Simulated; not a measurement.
## V_S (site 1) (+2) in a 56-atom cell of SrAl2S4 (Cccm)

Aim: the structure, spin and electronic states of V_S (site 1) in SrAl2S4 (Cccm) with charge +2. The model is a cell of 56 host atoms with 1 S taken out.

Calculated with an electronic-structure code; plane-wave PAW DFT, PBEsol; relaxation and single points of a defect supercell at fixed charge in a uniform background.

## 1. Starting point

The cell holds 55 atoms: 8 Sr, 16 Al and 31 S. Cell: a = 14.695 Å, b = 11.978 Å, c = 11.937 Å, α = 75.8°, β = 52.2°, γ = 52.0°. It derives from SrAl2S4 (space group Cccm). Nearest the centre at fractional (0.324, 0.676, 0.591): Al13 at 2.25 Å, Al10 at 2.29 Å, Sr2 at 3.07 Å, Sr6 at 3.07 Å, S29 at 3.27 Å, S28 at 3.42 Å, S30 at 3.63 Å, Al12 at 3.71 Å. The cell carries charge +2.

Screening for the image-charge correction: ε∞ = (5.15, 4.65, 4.64), ε0 = (9.32, 8.46, 7.92), computed on the host (DFPT, PBEsol).

The cell's shortest repeat is 11.8 Å.

## 2. Relaxation, PBEsol

Each atom starts 0.05 Å or so off its site in a random direction: a symmetric start keeps its symmetry, and would miss off-centre moves and Jahn–Teller distortions. Forces are taken at the zone centre alone. The cell holds 2 electrons fewer than the neutral one, with a uniform background that keeps it neutral on the whole.

qp2.relax/input.yaml reads:

```yaml
crystal:
  lattice:
    - [0.0, 10.36681639, 10.41477586]
    - [5.91708552, 0.0, 10.41477586]
    - [5.91708552, 10.36681639, 0.0]
  atoms:
    - { symbol: Sr, position: [0.375, 0.875, 0.125] }
    - { symbol: Sr, position: [0.375, 0.875, 0.625] }
    - { symbol: Sr, position: [0.875, 0.375, 0.125] }
    - { symbol: Sr, position: [0.875, 0.375, 0.625] }
    - { symbol: Sr, position: [0.125, 0.625, 0.375] }
    - { symbol: Sr, position: [0.125, 0.625, 0.875] }
    - { symbol: Sr, position: [0.625, 0.125, 0.375] }
    - { symbol: Sr, position: [0.625, 0.125, 0.875] }
    - { symbol: Al, position: [0.11860937, 0.88139063, 0.11981373] }
    - { symbol: Al, position: [0.11860937, 0.88139063, 0.61981373] }
    - { symbol: Al, position: [0.61860937, 0.38139063, 0.11981373] }
    - { symbol: Al, position: [0.61860937, 0.38139063, 0.61981373] }
    - { symbol: Al, position: [0.38139063, 0.61860937, 0.38018627] }
    - { symbol: Al, position: [0.38139063, 0.61860937, 0.88018627] }
    - { symbol: Al, position: [0.88139063, 0.11860937, 0.38018627] }
    - { symbol: Al, position: [0.88139063, 0.11860937, 0.88018627] }
    - { symbol: Al, position: [0.36981373, 0.13018627, 0.36860937] }
    - { symbol: Al, position: [0.36981373, 0.13018627, 0.86860937] }
    - { symbol: Al, position: [0.86981373, 0.63018627, 0.36860937] }
    - { symbol: Al, position: [0.86981373, 0.63018627, 0.86860937] }
    - { symbol: Al, position: [0.13018627, 0.36981373, 0.13139063] }
    - { symbol: Al, position: [0.13018627, 0.36981373, 0.63139063] }
    - { symbol: Al, position: [0.63018627, 0.86981373, 0.13139063] }
    - { symbol: Al, position: [0.63018627, 0.86981373, 0.63139063] }
    - { symbol: S, position: [0.32363618, 0.67636382, 0.09106715] }
    - { symbol: S, position: [0.32363618, 0.67636382, 0.59106715] }
    - { symbol: S, position: [0.82363618, 0.17636382, 0.09106715] }
    - { symbol: S, position: [0.82363618, 0.17636382, 0.59106715] }
    - { symbol: S, position: [0.17636382, 0.82363618, 0.40893285] }
    - { symbol: S, position: [0.17636382, 0.82363618, 0.90893285] }
    - { symbol: S, position: [0.67636382, 0.32363618, 0.40893285] }
    - { symbol: S, position: [0.67636382, 0.32363618, 0.90893285] }
    - { symbol: S, position: [0.34106715, 0.15893285, 0.07363618] }
    - { symbol: S, position: [0.34106715, 0.15893285, 0.57363618] }
    - { symbol: S, position: [0.84106715, 0.65893285, 0.07363618] }
    - { symbol: S, position: [0.84106715, 0.65893285, 0.57363618] }
    - { symbol: S, position: [0.15893285, 0.34106715, 0.42636382] }
    - { symbol: S, position: [0.15893285, 0.34106715, 0.92636382] }
    - { symbol: S, position: [0.65893285, 0.84106715, 0.42636382] }
    - { symbol: S, position: [0.65893285, 0.84106715, 0.92636382] }
    - { symbol: S, position: [0.41743095, 0.91743095, 0.33256905] }
    - { symbol: S, position: [0.41743095, 0.91743095, 0.83256905] }
    - { symbol: S, position: [0.91743095, 0.41743095, 0.33256905] }
    - { symbol: S, position: [0.91743095, 0.41743095, 0.83256905] }
    - { symbol: S, position: [0.08256905, 0.08256905, 0.16743095] }
    - { symbol: S, position: [0.08256905, 0.08256905, 0.66743095] }
    - { symbol: S, position: [0.58256905, 0.58256905, 0.16743095] }
    - { symbol: S, position: [0.58256905, 0.58256905, 0.66743095] }
    - { symbol: S, position: [0.08256905, 0.58256905, 0.16743095] }
    - { symbol: S, position: [0.08256905, 0.58256905, 0.66743095] }
    - { symbol: S, position: [0.58256905, 0.08256905, 0.16743095] }
    - { symbol: S, position: [0.58256905, 0.08256905, 0.66743095] }
    - { symbol: S, position: [0.41743095, 0.41743095, 0.33256905] }
    - { symbol: S, position: [0.41743095, 0.41743095, 0.83256905] }
    - { symbol: S, position: [0.91743095, 0.91743095, 0.33256905] }
    - { symbol: S, position: [0.91743095, 0.91743095, 0.83256905] }
  supercell: [1, 1, 1]
  defects: [{ vacancy: 25 }]
total_charge: 2
basis:
  ecutwfc: 420
  xc_grid: 2
hamiltonian:
  xc: pbesol
kpoints:
  mp_grid: { grid: [1, 1, 1] }
scf:
  occupations: { method: fixed }
  max_iter: 100
output:
  forces: true
  charged_corrections: { epsilon: [5.15, 4.65, 4.64], static_epsilon: [9.32, 8.46, 7.92] }
relax:
  f_tol: 0.02
  max_steps: 80
  random_displacement: { amplitude: 0.05, seed: 5743 }
checkpoint:
  write: "../qp2.relax.run"
  compress: false
  write_wavefunctions: true
  write_every: 100000
```

Launch:

```sh
$ dft run input.yaml --threads 4 --pin off --max-ram 6594MiB --backend cpu --events-out ev --progress --plain --runs-dir out
```

Numbers of over 12 decimals in the logs are rounded to 6 here.

The log of the run:

```text
[... repeated set-up lines and file paths are left out, and long positions are rounded to six places ...]
Engine: dft, x86_64-unknown-linux-gnu
Pseudopotentials: kind: paw
Pseudopotential: Sr, paw, valence charge 10, recommended cutoff 420 eV (normal), Sr.paw
Pseudopotential: Al, paw, valence charge 3, recommended cutoff 420 eV (normal), Al.paw
Pseudopotential: S, paw, valence charge 6, recommended cutoff 420 eV (normal), S.paw
Functional definition: PBEsol
  exchange = pbesol_x
  correlation = pbesol_c
Crystal: 55 atoms, lattice volume = 1277.713 Å³
Basis set: ecut = 420 eV, 24919 PW (Γ), exchange–correlation on 200×162×160 points (8 copies of the dense FFT grid, shifted against one another)
Bands: 211, of which v1, the nominal top of the filled ones, is band 156 counted from 1 (155 counted from 0)
Symmetry: 1 space group operations
k-points: 1
Non-local potential: Sr, projectors of the file, l = 0: 3, l = 1: 2, l = 2: 2
Non-local potential: Al, projectors of the file, l = 0: 2, l = 1: 2, l = 2: 1
Non-local potential: S, projectors of the file, l = 0: 2, l = 1: 2, l = 2: 2
PAW form: soft (Blöchl's): semilocal exchange-correlation on the pseudo side does not see the compensation charge
PAW frozen core: Sr, regenerated for the run's functional, and the local potential with it (the file was generated under x = pbe(κ = 0.804, μ = 0.219515), c = pbe(β = 0.066725))
PAW frozen core: Al, regenerated for the run's functional, and the local potential with it (the file was generated under x = pbe(κ = 0.804, μ = 0.219515), c = pbe(β = 0.066725))
PAW frozen core: S, regenerated for the run's functional, and the local potential with it (the file was generated under x = pbe(κ = 0.804, μ = 0.219515), c = pbe(β = 0.066725))
PAW one-centre angular grid: Sr, 110 points (default); XC on 64 Gauss nodes
PAW one-centre angular grid: Al, 110 points (default); XC on 64 Gauss nodes
PAW one-centre angular grid: S, 110 points (default); XC on 64 Gauss nodes
Initial density: superposition of atomic densities (neutral atoms scaled as one to the charged cell's electrons: chi_scale 0, normalization atom), corrected by the library's trained network
Initial wavefunctions: pseudopotential atomic-orbital guess
Functional: x = pbesol(κ = 0.804, μ = 0.123457), c = pbesol(β = 0.046)
SCF iter   1: F=—  HF=-63852.115131 eV  |F-HF|=—  |Δ(HF+E_count)|=         —  Δρ=7.77e-3  dr2=5.05e0  ethr=1.77e-3  ⟨swp⟩=6.0  Hψ=721  notcnv=0  defer=53
preconditioner: auto → Resta (q_TF=auto, 2.157 Å⁻¹)  ε∞=3.4  [insulator: Δε(μ)=1.587 eV  Ē_g=11.563 eV  n_scr=192 (ndim 8)  ℏωp=17.9 eV  f_vac=0.037  ε∞_Penn≈3.4]
SCF iter   2: F=—  HF=-63850.843052 eV  |F-HF|=—  |Δ(HF+E_count)|=    1.27e0  Δρ=4.56e-3  dr2=1.17e0  ethr=1.62e-3  ⟨swp⟩=4.0  Hψ=232  notcnv=0  defer=53
SCF iter   3: F=—  HF=-63850.666778 eV  |F-HF|=—  |Δ(HF+E_count)|=   1.76e-1  Δρ=9.10e-3  dr2=6.61e0  ethr=3.75e-4  ⟨swp⟩=5.0  Hψ=317  notcnv=0  defer=53  recentre
SCF iter   4: F=—  HF=-63850.676634 eV  |F-HF|=—  |Δ(HF+E_count)|=   9.86e-3  Δρ=3.20e-3  dr2=7.95e-1  ethr=3.75e-4  ⟨swp⟩=3.0  Hψ=223  notcnv=0  defer=53
SCF iter   5: F=—  HF=-63850.568671 eV  |F-HF|=—  |Δ(HF+E_count)|=   1.08e-1  Δρ=2.17e-3  dr2=3.86e-1  ethr=2.55e-4  ⟨swp⟩=3.0  Hψ=166  notcnv=0  defer=53
SCF iter   6: F=—  HF=-63850.520632 eV  |F-HF|=—  |Δ(HF+E_count)|=   4.80e-2  Δρ=1.52e-3  dr2=1.82e-1  ethr=1.24e-4  ⟨swp⟩=3.0  Hψ=222  notcnv=0  defer=53
SCF iter   7: F=—  HF=-63850.503506 eV  |F-HF|=—  |Δ(HF+E_count)|=   1.71e-2  Δρ=9.29e-4  dr2=7.71e-2  ethr=5.82e-5  ⟨swp⟩=2.0  Hψ=164  notcnv=0  defer=53
SCF iter   8: F=—  HF=-63850.497765 eV  |F-HF|=—  |Δ(HF+E_count)|=   5.74e-3  Δρ=7.66e-4  dr2=4.56e-2  ethr=2.47e-5  ⟨swp⟩=3.0  Hψ=167  notcnv=0  defer=53
SCF iter   9: F=—  HF=-63850.496569 eV  |F-HF|=—  |Δ(HF+E_count)|=   1.20e-3  Δρ=2.17e-4  dr2=1.76e-3  ethr=1.46e-5  ⟨swp⟩=1.0  Hψ=162  notcnv=0  defer=53
SCF iter  10: F=—  HF=-63850.497706 eV  |F-HF|=—  |Δ(HF+E_count)|=   1.14e-3  Δρ=2.25e-4  dr2=3.36e-3  ethr=5.66e-7  ⟨swp⟩=2.0  Hψ=243  notcnv=0  defer=53
SCF iter  11: F=—  HF=-63850.497585 eV  |F-HF|=—  |Δ(HF+E_count)|=   1.21e-4  Δρ=1.57e-4  dr2=1.83e-3  ethr=5.66e-7  ⟨swp⟩=1.0  Hψ=162  notcnv=0  defer=53
SCF iter  12: F=—  HF=-63850.497486 eV  |F-HF|=—  |Δ(HF+E_count)|=   9.86e-5  Δρ=2.66e-5  dr2=5.49e-5  ethr=5.66e-7  ⟨swp⟩=1.0  Hψ=162  notcnv=0  defer=53
SCF iter  13: F=-63850.497479 eV  HF=-63850.497483 eV  |F-HF|=4.78e-6  |Δ(HF+E_count)|=   2.78e-6  Δρ=8.72e-6  dr2=5.69e-6  ethr=3.21e-9  ⟨swp⟩=3.0  Hψ=618  notcnv=0
SCF 1 converged in 13 iterations: F = -63850.497479 eV  dr2 = 5.69e-6
  greatest PAW one-centre occupation: 0.986 electrons in one spin orbital (limit 2), on the Sr atom at site 7 (counted from 0), in its partial waves of l = 0
relax step   1: F+E_penalty+E_count = -63850.49747854 eV  Δ(F+E_penalty+E_count) = +0.000e0 eV  max|allowed force component| = 2.137e0 eV/Å  Δτ_max = 0.0000 Å  (13 SCF iters, dr2 threshold 1.00e-5 eV, accepted)
[... the SCF cycles and remarks between the steps are left out from here to the last step ...]
relax step   2: F+E_penalty+E_count = -63851.83237991 eV  Δ(F+E_penalty+E_count) = -1.335e0 eV  max|allowed force component| = 1.304e0 eV/Å  Δτ_max = 0.1931 Å  (6 SCF iters, dr2 threshold 1.00e-4 eV, accepted)
relax step   3: F+E_penalty+E_count = -63852.33736896 eV  Δ(F+E_penalty+E_count) = -5.050e-1 eV  max|allowed force component| = 7.283e-1 eV/Å  Δτ_max = 0.1999 Å  (6 SCF iters, dr2 threshold 1.00e-4 eV, accepted)
relax step   4: F+E_penalty+E_count = -63852.54281902 eV  Δ(F+E_penalty+E_count) = -2.055e-1 eV  max|allowed force component| = 6.284e-1 eV/Å  Δτ_max = 0.1995 Å  (6 SCF iters, dr2 threshold 1.00e-4 eV, accepted)
relax step   5: F+E_penalty+E_count = -63852.70477517 eV  Δ(F+E_penalty+E_count) = -1.620e-1 eV  max|allowed force component| = 5.516e-1 eV/Å  Δτ_max = 0.1931 Å  (5 SCF iters, dr2 threshold 1.00e-4 eV, accepted)
relax step   6: F+E_penalty+E_count = -63852.85652246 eV  Δ(F+E_penalty+E_count) = -1.517e-1 eV  max|allowed force component| = 3.530e-1 eV/Å  Δτ_max = 0.1950 Å  (5 SCF iters, dr2 threshold 1.00e-4 eV, accepted)
relax step   7: F+E_penalty+E_count = -63852.89737611 eV  Δ(F+E_penalty+E_count) = -4.085e-2 eV  max|allowed force component| = 1.723e-1 eV/Å  Δτ_max = 0.2000 Å  (5 SCF iters, dr2 threshold 5.11e-5 eV, accepted)
relax step   8: F+E_penalty+E_count = -63852.91353389 eV  Δ(F+E_penalty+E_count) = -1.616e-2 eV  max|allowed force component| = 1.346e-1 eV/Å  Δτ_max = 0.0988 Å  (5 SCF iters, dr2 threshold 7.07e-6 eV, accepted)
relax step   9: F+E_penalty+E_count = -63852.92948291 eV  Δ(F+E_penalty+E_count) = -1.595e-2 eV  max|allowed force component| = 3.132e-2 eV/Å  Δτ_max = 0.0293 Å  (5 SCF iters, dr2 threshold 4.31e-6 eV, accepted)
relax step  10: F+E_penalty+E_count = -63852.93000557 eV  Δ(F+E_penalty+E_count) = -5.227e-4 eV  max|allowed force component| = 4.157e-2 eV/Å  Δτ_max = 0.0087 Å  (6 SCF iters, accepted)
SCF iter   1: F=—  HF=-63852.929045 eV  |F-HF|=—  |Δ(HF+E_count)|=         —  Δρ=1.02e-4  dr2=1.55e-4  ethr=5.32e-7  ⟨swp⟩=5.0  Hψ=395  notcnv=0  defer=53
SCF iter   2: F=—  HF=-63852.928976 eV  |F-HF|=—  |Δ(HF+E_count)|=   6.91e-5  Δρ=5.36e-5  dr2=3.62e-5  ethr=4.96e-8  ⟨swp⟩=2.0  Hψ=268  notcnv=0  defer=53
SCF iter   3: F=—  HF=-63852.930186 eV  |F-HF|=—  |Δ(HF+E_count)|=   1.21e-3  Δρ=1.05e-5  dr2=1.86e-6  ethr=1.16e-8  ⟨swp⟩=2.0  Hψ=308  notcnv=0  defer=49
SCF iter   4: F=—  HF=-63852.930187 eV  |F-HF|=—  |Δ(HF+E_count)|=   7.70e-8  Δρ=2.83e-6  dr2=2.18e-7  ethr=5.96e-10  ⟨swp⟩=2.0  Hψ=255  notcnv=0  defer=49
SCF iter   5: F=-63852.930187 eV  HF=-63852.930187 eV  |F-HF|=2.02e-8  |Δ(HF+E_count)|=   8.34e-8  Δρ=1.02e-6  dr2=3.03e-8  ethr=3.21e-11  ⟨swp⟩=4.0  Hψ=633  notcnv=0
SCF 11 converged in 5 iterations: F = -63852.930187 eV  dr2 = 3.03e-8
relax step  11: F+E_penalty+E_count = -63852.93018667 eV  Δ(F+E_penalty+E_count) = -1.811e-4 eV  max|allowed force component| = 6.072e-3 eV/Å  Δτ_max = 0.0037 Å  (5 SCF iters, accepted)
NSCF: frozen V_eff on 1 k-points
the band table was solved once a step of the walk had ended and its energy, with any forces and stress, was formed, with the checks that follow a solve (1191 applications of the Hamiltonian). They found nothing against the state; [...]
SCF converged after 5 iterations
Free energy (F): -63852.930187 eV
Harris-Foulkes:  -63852.930187 eV  (|F-HF|=2.02e-8)
Internal energy: -63852.930187 eV  (E = F + TS)
E sigma→0 (E₀):  -63852.930187 eV
Fermi energy:    4.409275 eV
--- Per-component energies (eV) ---
  E_band       = -1029.367125
  E_kinetic    = 5654.099251
  E_local      = -10662.147916  (includes V_loc(G=0)·N_el)
  E_nonlocal   = 2670.365135
  E_hartree    = 3163.278281
  E_xc         = -4986.997947
  E_vxc        = -4471.787731  (∫ρ·V_xc dr)
  E_paw        = -46542.343926  (= ΣΔE_a)
  E_vpaw       = -546.450577  (= ΣTr[D̂ρ^β])
  E_aug_tail   = -0.000002  (compensation charges beyond the density's cutoff)
  E_ewald      = -13152.484495
  E_core_change = 3.301432  (= ΣΔE_core)
  E_smearing   = -0.000000  (= −TS)
  E_closure    = -0.000000  (closes the sum)
  E_deformation_potential = 24.214090  (in the stress; not in F)
  Σ components = -63852.930187   (vs F -63852.930187, Δ=0.00e0)
--- Forces (eV/Å), atoms counted from 1 ---
  atom   1  Sr     0.00002227    -0.00216330     0.00220307
  atom   2  Sr     0.00041629     0.00046797    -0.00147258
  [... 3 atoms left out ...]
  atom   6  Sr     0.00023887     0.00027316     0.00169416
  [... 3 atoms left out ...]
  atom  10  Al     0.00607325     0.00054461     0.00025177
  [... 1 atom left out ...]
  atom  12  Al    -0.00049353     0.00043575    -0.00012027
  atom  13  Al    -0.00229849     0.00082801    -0.00001765
  [... 14 atoms left out ...]
  atom  28  S     -0.00304587    -0.00233145     0.00014300
  atom  29  S      0.00024551    -0.00087216     0.00018040
  atom  30  S      0.00173229    -0.00004123     0.00004790
  [... 14 atoms left out ...]
  atom  45  S     -0.00137935    -0.00039992     0.00124010
  [... 9 atoms left out ...]
  atom  55  S     -0.00110515    -0.00017642    -0.00152467
  max |Σ_I F_I| component: 7.65e-5 eV/Å
--- Charged-cell corrections in eV (Makov–Payne, q = +2.000 e, ε = [9.320, 8.460, 7.920]) ---
  F (periodic)     = -63852.930187  (uncorrected; the corrections below are reported, never added to it)
  E_corr1          = +0.892876  (monopole, q²α_M/2ε̄L, of the cell on which ε is isotropic)
  F Makov-Payne    = -63852.037311  (F + E_corr1; no measured alignment; for a localised charge, not one spread in a band: unchecked)
  no potential alignment in this run, which stands beside a crystal: run the host's input off dft write-host-input, and read the two finished runs by dft place-levels (neither reads a slab, a wire or a sheet, whose cell leaves a vacuum)
--- Band table (eV) ---
  k-point 0: bands = ["-29.3431", "-29.3429", "-29.0955", "-29.0953", [... 203 left out ...] "10.4797", "10.5094", "10.5391", "10.5913"]
--- Relaxed structure (11 steps of the walk, 11 accepted, 0 SCFs on fresh bases) ---
  F+E_penalty+E_count = -63852.93018667 eV   max|allowed force component| = 6.072e-3 eV/Å
  atoms:
    - { symbol: Sr, position: [0.379389, 0.879486, 0.116112] }
    - { symbol: Sr, position: [0.372812, 0.887672, 0.631189] }
    [... 3 atoms left out ...]
    - { symbol: Sr, position: [0.112370, 0.627215, 0.891639] }
    [... 3 atoms left out ...]
    - { symbol: Al, position: [0.022382, 0.977655, 0.616242] }
    [... 1 atom left out ...]
    - { symbol: Al, position: [0.622662, 0.377376, 0.621985] }
    - { symbol: Al, position: [0.381930, 0.618106, 0.339782] }
    [... 14 atoms left out ...]
    - { symbol: S, position: [0.174085, 0.825947, 0.406370] }
    - { symbol: S, position: [0.186779, 0.813252, 0.897811] }
    - { symbol: S, position: [0.682914, 0.317118, 0.412157] }
    [... 14 atoms left out ...]
    - { symbol: S, position: [0.077685, 0.086572, 0.665521] }
    [... 9 atoms left out ...]
    - { symbol: S, position: [0.913470, 0.922354, 0.829737] }
```

Elapsed: 21 s, on 4 threads of AMD EPYC 9R45, shared host; peak memory 1.3 GiB.

The steps of the relaxation:

| step | energy less that of the first step (eV) | largest force component (eV/Å) |
| --- | --- | --- |
| 1 | 0.0000 | 2.1366 |
| 2 | -1.3349 | 1.3044 |
| 3 | -1.8399 | 0.7283 |
| 4 | -2.0453 | 0.6284 |
| 5 | -2.2073 | 0.5516 |
| 6 | -2.3590 | 0.3530 |
| 7 | -2.3999 | 0.1723 |
| 8 | -2.4161 | 0.1346 |
| 9 | -2.4320 | 0.0313 |
| 10 | -2.4325 | 0.0416 |
| 11 | -2.4327 | 0.0061 |

The atoms that moved most (Å, from the sites as typed, ahead of the random displacement):

```
atom      dx      dy      dz  length
Al10   0.550  -1.035   0.000   1.172
Al13  -0.240  -0.413   0.000   0.478
 S27  -0.153   0.099   0.000   0.182
 Sr6   0.113   0.041  -0.109   0.162
 Sr2   0.113   0.041   0.109   0.162
 Sr8   0.097   0.051  -0.076   0.134
 Sr4   0.097   0.051   0.076   0.134
 S29  -0.126  -0.007   0.000   0.126
```

The largest force component ends at 0.0061 eV/Å, within the tolerance of 0.02 eV/Å. The energy fell by 2.43 eV, counted from the randomly displaced start.

Neighbours of the ideal centre at the end:

| atom | distance (Å) |
| --- | --- |
| Al13 | 2.712 |
| S29 | 3.161 |
| Sr6 | 3.229 |
| Sr2 | 3.230 |
| Al10 | 3.453 |
| S28 | 3.471 |
| S30 | 3.693 |
| Al12 | 3.770 |
| S55 | 3.783 |
| S45 | 3.783 |
| S49 | 3.829 |
| S40 | 3.830 |

(Part 1 of 2 ends here.)

[Logs are printed without paths, hosts, clocks, repeated set-up lines and the standing remarks that a program may print on its own settings, such as how far it seeks lower states.]

[Hosts, paths, dates, database ids (printed as entryN), source tags and the programs' standing remarks are cut or masked in the printed files.]

[A defect's name tells the site on which it was built; relaxed atoms can leave that site.]

[For some hosts the program warned that the k-mesh of the response run may be too coarse for force constants and the static dielectric constant; such warnings are not shown here.]
